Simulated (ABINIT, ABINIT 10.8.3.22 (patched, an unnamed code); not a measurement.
# Converging GW for BP (F-43m) in ABINIT

Aim: raise bands and screening cutoff together for BP (F-43m) and follow gap and time.

Main program and level: ABINIT 10.8.3.22 (patched build); PBE and many-body steps on it, plane waves.

### 1. Set-up

It takes space group F-43m (No. 216, cubic). Conventional cell: a = 4.538 Å, b = 4.538 Å, c = 4.538 Å, α = 90.00°, β = 90.00°, γ = 90.00°. Nearest to B lie 4 P at 1.97 Å. Nearest to P lie 4 B at 1.97 Å. Farther neighbours are not listed.

Structure file:

```cif
data_structure
_symmetry_space_group_name_H-M 'P 1'
_symmetry_Int_Tables_number 1
_cell_length_a 3.2089
_cell_length_b 3.2089
_cell_length_c 3.2089
_cell_angle_alpha 60.000
_cell_angle_beta 60.000
_cell_angle_gamma 60.000
_cell_volume 23.36
loop_
_atom_site_label
_atom_site_type_symbol
_atom_site_fract_x
_atom_site_fract_y
_atom_site_fract_z
_atom_site_occupancy
B1 B 0.00000 0.00000 0.00000 1
P2 P 0.25000 0.25000 0.25000 1
```

The cell and positions come from the Crystallography Open Database and are kept as given unless a step says otherwise.

### 2. Empty states on the mesh, 6×6×6 mesh, 61 bands

This step: ABINIT 10.8.3.22 (patched build); DFT, PBE, plane waves, norm-conserving pseudopotentials.

The sums over transitions need many empty states on a uniform mesh; this step solves for them.

Contents of run.abi:

```
acell 3*1.0 Angstrom
rprim 
  0.000000000000 2.269000000000 2.269000000000
  2.269000000000 0.000000000000 2.269000000000
  2.269000000000 2.269000000000 0.000000000000
ntypat 2
znucl 5 15
natom 2
typat 1 2
xred 
  0.000000000000 0.000000000000 0.000000000000
  0.250000000000 0.250000000000 0.250000000000
pp_dirpath "pseudos"
pseudos "B.upf, P.upf"
ecut 34
ngkpt 6 6 6
nshiftk 1
shiftk 0 0 0
kptopt 1
chksymbreak 0
iscf -2
irdden 1
istwfk *1
nband 61
nbdbuf 4
tolwfr 1e-09
nstep 60
prtvol 0
indata_prefix "in"
outdata_prefix "out"
tmpdata_prefix "tmp"
```

On the command line:

```console
$ abinit run.abi > log
```

Numbers of over 12 decimals in the logs are rounded to 6 here.

What it wrote:

```text
.Version 10.8.3.22 of ABINIT. v10.8.2 released Aug 2026.

 Symmetries : space group F-4 3 m (#216); Bravais cF (face-center cubic)
[... echo of the input left out ...]
== DATASET  1 ==================================================================
-   mpi_nproc: 1, omp_nthreads: -1 (-1 if OMP is not activated)

--- !DatasetInfo
iteration_state: {dtset: 1, }
dimensions: {natom: 2, nkpt: 16, mband: 61, nsppol: 1, nspinor: 1, nspden: 1, mpw: 1524, }
cutoff_energies: {ecut:  34.0, pawecutdg:  -1.0, }
[...]
2.65939    2.68418    2.68418    2.68418    2.68597    2.68597    2.68597    2.72732
   2.72732    2.72732    2.92373    2.92373    2.92373    2.97434    3.02932    3.02932
   3.02932    3.19846    3.36903    3.72749    3.72821
 prteigrs : prtvol=0 or 1, do not print more k-points.

== END DATASET(S) ==============================================================
================================================================================

 -outvars: echo values of variables after computation  --------
            nband          61
             nkpt          16
          spgroup         216
 [... the other variables as echoed above ...]

 Calculation completed.
```

The job ended after 21 s (1 MPI rank of Arm Neoverse V2, shared host; peak memory 0.08 GiB).

This step gave:

```yaml
gap: 1.347 eV
k_of_the_valence_top: 0, 0, 0
k_of_the_conduction_bottom: 0.5, 0.5, 0
least_direct_gap: 3.407 eV
k_points_computed: 16
lowest_point_of_the_top_converged_band_above_the_valence_top: 75.1663 eV
```

On this mesh the gap is 1.347 eV.

The density comes from a self-consistent run that is not shown.

### 3. Screening, 6×6×6 mesh, 12 bands, screening to 62.6 eV

The RPA dielectric matrix is built and inverted for each q.

This step: RPA screening on PBE, plane waves, norm-conserving pseudopotentials.

Changes to run.abi since step 2:

```diff
@@ -20,10 +20,11 @@
 chksymbreak 0
-iscf -2
-irdden 1
 istwfk *1
-nband 61
-nbdbuf 4
-tolwfr 1e-09
-nstep 60
-prtvol 0
+occopt 1
+irdwfk 1
+optdriver 3
+nband 12
+ecuteps 2.3
+inclvkb 2
+awtr 1
+symchi 1
 indata_prefix "in"
```

On the command line:

```console
$ abinit run.abi > log
```

What it wrote:

```text
.Version 10.8.3.22 of ABINIT. v10.8.2 released Aug 2026.

 Symmetries : space group F-4 3 m (#216); Bravais cF (face-center cubic)
[... echo of the input left out ...]
== DATASET  1 ==================================================================
-   mpi_nproc: 1, omp_nthreads: -1 (-1 if OMP is not activated)

--- !DatasetInfo
iteration_state: {dtset: 1, }
dimensions: {natom: 2, nkpt: 16, mband: 12, nsppol: 1, nspinor: 1, nspden: 1, mpw: 1524, }
cutoff_energies: {ecut:  34.0, pawecutdg:  -1.0, }
electrons: {nelect:   8.00000000E+00, charge:   0.00000000E+00, occopt:   1.00000000E+00, tsmear:   1.00000000E-02, }

 SCREENING: Calculation of the susceptibility and dielectric matrices

 Based on a program developped by R.W. Godby, V. Olevano, G. Onida, and L. Reining.
 Incorporated in ABINIT by V. Olevano, G.-M. Rignanese, and M. Torrent.
.Using double precision arithmetic ; gwpc =  8

[... cell and pseudopotentials left out ...]
--------------------------------------------------------------------------------

 ==== K-mesh for the wavefunctions ====
 Number of points in the irreducible wedge :    16
[... list of points left out ...]
 Together with 24 symmetry operations and time-reversal symmetry
 yields   216 points in the full Brillouin Zone.

 ==== Q-mesh for the screening function ====
 Number of points in the irreducible wedge :    16
[... list of points left out ...]
 Together with 24 symmetry operations and time-reversal symmetry
 yields   216 points in the full Brillouin Zone.

 setmesh: FFT mesh size selected  =    20x   20x   20
          total number of points  =         8000

 vcoul_init : cutoff-mode = AUXILIARY_FUNCTION
 q-points for optical limit:   1
     1)      0.000010    0.000020    0.000030

- screening: taking advantage of time-reversal symmetry
- Maximum band index for partially occupied states nbvw = 4
- Remaining bands to be divided among processors   nbcw = 8
- Number of bands treated by each node ~8

 Number of electrons calculated from density =    8.0000; Expected =    8.0000
 average of density, n =  0.050741
 r_s =    1.6757
 omega_plasma =   21.7288 [eV]

 calculating chi0 at frequencies [eV] :
  1    0.000000E+00    0.000000E+00
  2    0.000000E+00    2.172879E+01

--------------------------------------------------------------------------------
  q-point number  1        q = ( 0.000000, 0.000000, 0.000000) [r.l.u.]
--------------------------------------------------------------------------------
[... chi0 elements left out ...]
 For q-point:  0.000010 0.000020 0.000030
  dielectric constant =   9.9614
  dielectric constant without local fields =  10.6211

  Average fulfillment of the sum rule on Im[epsilon] for q-point    1 :     22.33  [%]
[... wings left out ...]
  q-point number  2        q = ( 0.166667, 0.000000, 0.000000) [r.l.u.]
--------------------------------------------------------------------------------
[... chi0 elements left out ...]
  Average fulfillment of the sum rule on Im[epsilon] for q-point    2 :     76.71  [%]

 [... 14 further q-points ...]
```

The job ended after 4.3 s (1 MPI rank; peak memory 0.1 GiB).

Numbers from this step:

* ε∞ with local fields, on this mesh, along the program's q direction: 9.961
* the same without local fields: 10.62
* plasma frequency: 21.73 eV
* plane waves in the screening matrix: 27

Local fields lower ε∞ by 6 %.

### 4. 12 bands, 62.6 eV

The self-energy is evaluated for the states that the input lists, and the levels follow from it, in one-shot runs by the linearised quasiparticle equation.

This step: G0W0 on PBE, plane waves, norm-conserving pseudopotentials.

Changes to run.abi since step 3:

```diff
@@ -23,8 +23,17 @@
 irdwfk 1
-optdriver 3
+optdriver 4
 nband 12
+gwcalctyp 0
+ecutsigx 34
+symsigma 1
+nkptgw 2
+kptgw 
+  0.0000000000 0.0000000000 0.0000000000
+  0.5000000000 0.5000000000 0.0000000000
+bdgw 
+  2 7
+  3 6
 ecuteps 2.3
-inclvkb 2
-awtr 1
-symchi 1
+irdscr 1
+ppmodel 1
 indata_prefix "in"
```

On the command line:

```console
$ abinit run.abi > log
```

What it wrote:

```text
.Version 10.8.3.22 of ABINIT. v10.8.2 released Aug 2026.

 Symmetries : space group F-4 3 m (#216); Bravais cF (face-center cubic)
[... echo of the input left out ...]
== DATASET  1 ==================================================================
-   mpi_nproc: 1, omp_nthreads: -1 (-1 if OMP is not activated)

--- !DatasetInfo
iteration_state: {dtset: 1, }
dimensions: {natom: 2, nkpt: 16, mband: 12, nsppol: 1, nspinor: 1, nspden: 1, mpw: 1524, }
cutoff_energies: {ecut:  34.0, pawecutdg:  -1.0, }
electrons: {nelect:   8.00000000E+00, charge:   0.00000000E+00, occopt:   1.00000000E+00, tsmear:   1.00000000E-02, }

 SIGMA: Calculation of the GW corrections

 Based on a program developped by R.W. Godby, V. Olevano, G. Onida, and L. Reining.
 Incorporated in ABINIT by V. Olevano, G.-M. Rignanese, and M. Torrent.
.Using double precision arithmetic ; gwpc =  8

[... cell and pseudopotentials left out ...]
--------------------------------------------------------------------------------

 ==== K-mesh for the wavefunctions ====
 Number of points in the irreducible wedge :    16
[... list of points left out ...]
 Together with 24 symmetry operations and time-reversal symmetry
 yields   216 points in the full Brillouin Zone.

 ==== Q-mesh for screening function ====
 Number of points in the irreducible wedge :    16
[... list of points left out ...]
 Together with 24 symmetry operations and time-reversal symmetry
 yields   216 points in the full Brillouin Zone.

 vcoul_init : cutoff-mode = AUXILIARY_FUNCTION
 q-points for optical limit:   1
     1)      0.000010    0.000020    0.000030
 setmesh: FFT mesh size selected  =    32x   32x   32
          total number of points  =        32768

 Number of electrons calculated from density =    8.0000; Expected =    8.0000
 average of density, n =  0.050741
 r_s =    1.6757
 omega_plasma =   21.7288 [eV]

 === KS Band Gaps ===
  >>>> For spin  1
   Minimum direct gap =   3.4068 [eV], located at k-point      :   0.0000  0.0000  0.0000
   Fundamental gap    =   1.3473 [eV], Top of valence bands at :   0.0000  0.0000  0.0000
                                       Bottom of conduction at :   0.5000  0.5000  0.0000
 SIGMA fundamental parameters:
 PLASMON POLE MODEL  1
 number of plane-waves for SigmaX                 1459
 number of plane-waves for SigmaC and W             27
 number of plane-waves for wavefunctions          1459
 number of bands                                    12
 number of independent spin polarizations            1
 number of spinorial components                      1
 number of k-points in IBZ                          16
 number of q-points in IBZ                          16
 number of symmetry operations                      24
 number of k-points in BZ                          216
 number of q-points in BZ                          216
 number of frequencies for dSigma/dE                 9
 frequency step for dSigma/dE [eV]                0.25
 number of omega for Sigma on real axis              0
 max omega for Sigma on real axis  [eV]           0.00
 zcut for avoiding poles [eV]                     0.10

 EPSILON^-1 parameters (SCR file):
 dimension of the eps^-1 matrix on file             27
 dimension of the eps^-1 matrix used                27
 number of plane-waves for wavefunctions          1459
 number of bands                                    12
 number of q-points in IBZ                          16
 number of frequencies                               2
 number of real frequencies                          1
 number of imag frequencies                          1

 matrix elements of self-energy operator (all in [eV])

 Perturbative Calculation

--- !SelfEnergy_ee
iteration_state: {dtset: 1, }
kpoint     : [   0.000,    0.000,    0.000, ]
spin       : 1
KS_gap     :    3.407
QP_gap     :    4.280
Delta_QP_KS:    0.873
data: !SigmaeeData |
     Band     E0 <VxcDFT>   SigX SigC(E0)      Z dSigC/dE  Sig(E)    E-E0       E
        2   7.266 -13.300 -15.048   2.422   0.807  -0.239 -12.756   0.544   7.809
        3   7.266 -13.300 -15.048   2.422   0.807  -0.239 -12.756   0.544   7.809
        4   7.266 -13.300 -15.048   2.422   0.807  -0.239 -12.756   0.544   7.809
        5  10.672 -12.025  -7.238  -3.039   0.810  -0.235 -10.609   1.416  12.089
        6  10.672 -12.025  -7.238  -3.039   0.810  -0.235 -10.609   1.416  12.089
        7  10.672 -12.025  -7.238  -3.039   0.810  -0.235 -10.609   1.416  12.089

--- !SelfEnergy_ee
iteration_state: {dtset: 1, }
kpoint     : [   0.500,    0.500,    0.000, ]
spin       : 1
KS_gap     :    5.461
QP_gap     :    6.422
Delta_QP_KS:    0.961
data: !SigmaeeData |
     Band     E0 <VxcDFT>   SigX SigC(E0)      Z dSigC/dE  Sig(E)    E-E0       E
        3   3.152 -12.497 -15.992   3.622   0.781  -0.281 -12.397   0.099   3.251
        4   3.152 -12.497 -15.992   3.622   0.781  -0.281 -12.397   0.099   3.251
        5   8.613 -10.826  -6.523  -3.007   0.818  -0.222  -9.766   1.060   9.673
        6   8.933 -10.680  -6.271  -3.060   0.823  -0.215  -9.570   1.110  10.043

== END DATASET(S) ==============================================================
================================================================================

 -outvars: echo values of variables after computation  --------
           etotal      0.0000000000E+00
            nband          12
             nkpt          16
          spgroup         216
 [... the other variables as echoed above ...]

 Calculation completed.
```

Elapsed: 1.9 s, on 1 MPI rank; peak memory 0.13 GiB.

This step gave:

| Property | Result |
| --- | --- |
| G0W0 gap on the points computed | 1.864 eV |
| starting gap on the mesh | 1.347 eV |
| k of the valence top | 0, 0, 0 |
| k of the conduction bottom | 0.5, 0.5, 0 |
| Z at the valence top | 0.807 |
| Z at the conduction bottom | 0.818 |
| least direct G0W0 gap on the computed points | 4.28 eV |

The gap on the mesh goes from 1.35 eV to 1.86 eV, a correction of +0.52 eV.

### 5. Screening, 6×6×6 mesh, 25 bands, screening to 114.3 eV

This step: RPA screening on PBE, plane waves, norm-conserving pseudopotentials.

Changes to run.abi since step 4:

```diff
@@ -23,17 +23,8 @@
 irdwfk 1
-optdriver 4
-nband 12
-gwcalctyp 0
-ecutsigx 34
-symsigma 1
-nkptgw 2
-kptgw 
-  0.0000000000 0.0000000000 0.0000000000
-  0.5000000000 0.5000000000 0.0000000000
-bdgw 
-  2 7
-  3 6
-ecuteps 2.3
-irdscr 1
-ppmodel 1
+optdriver 3
+nband 25
+ecuteps 4.2
+inclvkb 2
+awtr 1
+symchi 1
 indata_prefix "in"
```

On the command line:

```console
$ abinit run.abi > log
```

What it wrote:

```text
.Version 10.8.3.22 of ABINIT. v10.8.2 released Aug 2026.

 Symmetries : space group F-4 3 m (#216); Bravais cF (face-center cubic)
[... echo of the input left out ...]
== DATASET  1 ==================================================================
-   mpi_nproc: 1, omp_nthreads: -1 (-1 if OMP is not activated)

--- !DatasetInfo
iteration_state: {dtset: 1, }
dimensions: {natom: 2, nkpt: 16, mband: 25, nsppol: 1, nspinor: 1, nspden: 1, mpw: 1524, }
cutoff_energies: {ecut:  34.0, pawecutdg:  -1.0, }
electrons: {nelect:   8.00000000E+00, charge:   0.00000000E+00, occopt:   1.00000000E+00, tsmear:   1.00000000E-02, }

 SCREENING: Calculation of the susceptibility and dielectric matrices

 Based on a program developped by R.W. Godby, V. Olevano, G. Onida, and L. Reining.
 Incorporated in ABINIT by V. Olevano, G.-M. Rignanese, and M. Torrent.
.Using double precision arithmetic ; gwpc =  8

[... cell and pseudopotentials left out ...]
--------------------------------------------------------------------------------

 ==== K-mesh for the wavefunctions ====
 Number of points in the irreducible wedge :    16
[... list of points left out ...]
 Together with 24 symmetry operations and time-reversal symmetry
 yields   216 points in the full Brillouin Zone.

 ==== Q-mesh for the screening function ====
 Number of points in the irreducible wedge :    16
[... list of points left out ...]
 Together with 24 symmetry operations and time-reversal symmetry
 yields   216 points in the full Brillouin Zone.

 setmesh: FFT mesh size selected  =    24x   24x   24
          total number of points  =        13824

 vcoul_init : cutoff-mode = AUXILIARY_FUNCTION
 q-points for optical limit:   1
     1)      0.000010    0.000020    0.000030

- screening: taking advantage of time-reversal symmetry
- Maximum band index for partially occupied states nbvw = 4
- Remaining bands to be divided among processors   nbcw = 21
- Number of bands treated by each node ~21

 Number of electrons calculated from density =    8.0000; Expected =    8.0000
 average of density, n =  0.050741
 r_s =    1.6757
 omega_plasma =   21.7288 [eV]

 calculating chi0 at frequencies [eV] :
  1    0.000000E+00    0.000000E+00
  2    0.000000E+00    2.172879E+01

--------------------------------------------------------------------------------
  q-point number  1        q = ( 0.000000, 0.000000, 0.000000) [r.l.u.]
--------------------------------------------------------------------------------
[... chi0 elements left out ...]
 For q-point:  0.000010 0.000020 0.000030
  dielectric constant =   9.7275
  dielectric constant without local fields =  10.6448

  Average fulfillment of the sum rule on Im[epsilon] for q-point    1 :     54.66  [%]
[... wings left out ...]
  q-point number  2        q = ( 0.166667, 0.000000, 0.000000) [r.l.u.]
--------------------------------------------------------------------------------
[... chi0 elements left out ...]
  Average fulfillment of the sum rule on Im[epsilon] for q-point    2 :     84.65  [%]

 [... 14 further q-points ...]
```

Run time: 16 s. Hardware: 1 MPI rank; peak memory 0.16 GiB.

Numbers from this step:

| Item | Value |
| --- | --- |
| ε∞ with local fields, on this mesh, along the program's q direction | 9.727 |
| the same without local fields | 10.64 |
| plasma frequency | 21.73 eV |
| plane waves in the screening matrix | 59 |

(Continued in part 2 of 2.)

[Paths, hosts, dates, memory and timing lines, banners, echoed tables and standing remarks are left out of the program output.]

[Logs are printed without paths, hosts, clocks, repeated set-up lines and the standing remarks that a program may print on its own settings, such as how far it seeks lower states.]

[Runs of the session that timed out or met a known fault of the program may be left out.]

[Hosts, paths, dates, database ids (printed as entryN), source tags and the programs' standing remarks are cut or masked in the printed files.]

[G0W0 gaps are taken among the corrected bands and points alone; a level outside them can change the order at an edge.]

[Where the unnamed code stands beside ABINIT at settings called matched, ABINIT's density can come from a denser mesh and the files from another edition; pairs whose starting gaps differed by over 0.03 eV were left out, so agreement reads better than it is.]
